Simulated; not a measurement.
# Effective band structure of Ag3Sb, part 2 of 2

Aim: the bands of Ag3Sb unfolded onto the small cell's zone, to see what the superstructure does to them. Spin–orbit coupling is left out of the bands unless a step names it.

DFT, LDA, plane-wave PAW, default files, scalar-relativistic.

So far: Set-up; Effective bands.

## (2) Effective bands (continued)

Maxima picked by a test of local sharpness, so broad peaks and shoulders can be missing; peaks within 0.45 eV of a curve's cut are left out. Valence peaks, by row:

```
photon energy (eV)  binding energy (eV)  height (% of the maximum within 13 eV)  main shell  its share (%)
              21.2                 4.65                                     100       Ag 4d          93.54
               150                29.15                                   15.14       Sb 4d          99.43
               150                10.35                                   31.17       Sb 5s          85.57
               150                 4.55                                     100       Ag 4d          94.37
              1254                29.15                                   74.72       Sb 4d          99.93
              1254                10.35                                   5.903       Sb 5s           57.6
              1254                 4.55                                     100       Ag 4d          98.73
              1487                29.15                                   76.68       Sb 4d          99.93
              1487                10.35                                   6.578       Sb 5s          61.07
              1487                 4.55                                     100       Ag 4d          98.53
              5415                29.15                                   87.49       Sb 4d          99.91
              5415                10.35                                   28.59       Sb 5s          84.98
              5415                 4.55                                     100       Ag 4d          93.52
```

Shapes are the site's partial DOS without matrix elements, which overweights lines from ligand s bands. Table of intensity, Ag L-beta2 by emission energy less the core level's binding energy, zero at the Fermi level; read off at these points:

```
emission energy less the core level's binding energy (eV)  intensity, Ag L-beta2 (% of the unpolarised maximum)
                                                    -29.0                                                 0.413
                                                    -28.0                                                 0.446
                                                    -27.0                                                 0.484
                                                    -26.0                                                 0.529
                                                    -25.0                                                 0.581
                                                    -24.0                                                 0.643
                                                    -23.0                                                 0.716
                                                    -22.0                                                 0.802
                                                    -21.0                                                 0.906
                                                    -20.0                                                  1.03
                                                    -19.0                                                  1.18
                                                    -18.0                                                  1.37
                                                    -17.0                                                  1.61
                                                    -16.0                                                  1.92
                                                    -15.0                                                  2.33
                                                    -14.0                                                  2.89
                                                    -13.0                                                  3.70
                                                    -12.0                                                  4.92
                                                    -11.0                                                  6.83
                                                    -10.0                                                  9.58
                                                     -9.0                                                  14.1
                                                     -8.0                                                  23.7
                                                     -7.0                                                  44.4
                                                     -6.0                                                  77.8
                                                     -5.0                                                  99.5
                                                     -4.9                                                  99.9
                                                     -4.0                                                  87.0
                                                     -3.0                                                  53.5
                                                     -2.0                                                  30.2
                                                     -1.0                                                  18.1
                                                      0.0                                                  11.4
                                                      1.0                                                  7.51
```

The spectra weight each projected shell by its atomic cross section (Dirac–Hartree–Slater) and angular factor, for linear light with the analyser at 0° from the polarisation. Broadening, on top of any smearing of the DOS itself: a Gaussian of 0.35 eV and a Lorentzian of 0.2 eV plus 0.05 times the binding energy (full widths), Fermi edge at 300 K. Curves are cut 10 eV under the photon energy, above any shell that the free atom's threshold puts out of reach, or at the lower edge of the window: 11.2 eV at 21.2 eV, 30 eV at 150 eV, 30 eV at 1253.6 eV, 30 eV at 1486.7 eV and 30 eV at 5414.7 eV. A star in tables and legends marks shells that hold the states left over by the projection (0.9 % of the filled ones), a stand-in for orbitals that the files don't project on. Dipole terms alone, which is rough above 3 keV; no background, satellites or final-state effects.

How the area divides among the shells (%):

```
shell  21.2 eV  150 eV  1253.6 eV  1486.7 eV  5414.7 eV
Sb 5s      0.0    13.0        1.5        1.8        8.7
Sb 5p     21.6     6.0        2.0        2.3        7.3
Sb 4d      0.0     7.2       32.3       32.7       30.8
Ag 5s      0.1     6.9        0.8        0.9        4.3
Ag 4d     78.0    66.7       63.4       62.4       48.9
```

States with weight above 0.08 nearest the zero at Γ of the zone, within the window kept, -7.0 to 3.3 eV (levels that the program groups as degenerate share a row):

```
E (eV)  weight, total
 -4.13           0.71
 -4.12           0.23
 -4.11           0.09
 -4.00           0.25
 -3.70           0.35
 -3.18           0.87
 -2.83           0.09
 -1.24           0.14
 -0.56           0.41
  1.30           0.35
```

States with weight above 0.08 nearest the zero at A of the zone, within the window kept, -7.0 to 3.3 eV (levels that the program groups as degenerate share a row):

```
E (eV)  weight, total
 -4.73           0.24
 -4.36           0.72
 -4.32           0.87
 -4.22           0.81
 -4.06           0.34
 -3.69           0.23
 -3.05           0.19
 -2.15           0.09
  0.52           0.13
  2.65           0.15
```

At this lattice the functional leaves a pressure of -5.4 GPa, which narrows the bands against the functional's own equilibrium. At the Fermi level the DOS is 1.78 states/eV a cell, and on the broadened curves Sb 5p holds 45 % of the total there.

## (3) Results

| Quantity | Value |
| --- | --- |
| least gap of the main run, on its meshes and path | under 0.05 eV or none |
| weight of the stored levels near the edges (6 eV each way at most) held by levels of under half a state | 64 %, in 24.3 levels a point |
| strongest listed peak within 13 eV of the zero, at 1486.7 eV | 4.5 eV binding, mostly Ag 4d |
| strongest listed peak within 13 eV of the zero, at 21.2 eV | 4.7 eV binding, mostly Ag 4d |
| Ag 4d centre of the filled part | -4.83 eV (9.8 states an atom) |

In Ag3Sb, 13 % of the unfolded weight of the stored levels near the edges (6 eV each way at most) lies in levels of weight 0.8 or more, which follow one band of the small cell, and 64 % in levels under 0.5 (counting the strongest levels, 40 or so a point); close or degenerate levels can share a band's weight without a visible splitting, and the cell has no clear gap on its mesh. At 21.2 eV the valence spectrum has its highest listed peak within 10.8 eV at 4.7 eV (Ag 4d). At 1486.7 eV the valence spectrum has its highest listed peak within 13 eV at 4.5 eV (Ag 4d). The shell named is the one with most of the intensity, cross sections included, not always the one with most states there. Semilocal functionals put filled localised shells such as Sb 4d too near the top of the filled states. Spin–orbit coupling is left out, which matters for the heavy atoms here. The small cell is a construct: the lattice that results if the sites told apart by the superstructure are taken as alike. No such crystal need exist. Point labels of the unfolded spectra are those of the small cell's ideal zone; band tables of other cells use their own zones, and a strained cell shifts the points a little. In an ordered cell, fractional weights come from the new period, which folds the small cell's bands onto each other and mixes them.

Measured cost: 67 s on 4 threads of Arm Neoverse V1, shared host (SCF, states at listed k-points, bands and DOS, LDA, Ag3Sb, 8 atoms, k-mesh 8×6×6, cutoff 420 eV, dense mesh 10×8×10).

[Logs are printed without paths, hosts, clocks, repeated set-up lines and the standing remarks that a program may print on its own settings, such as how far it seeks lower states.]

[Hosts, paths, dates, database ids (printed as entryN), source tags and the programs' standing remarks are cut or masked in the printed files.]

[Maps of the electrostatic potential energy from the program leave out the sawtooth potential of an applied field or a dipole correction, so their vacuum need not be flat; work functions include it.]
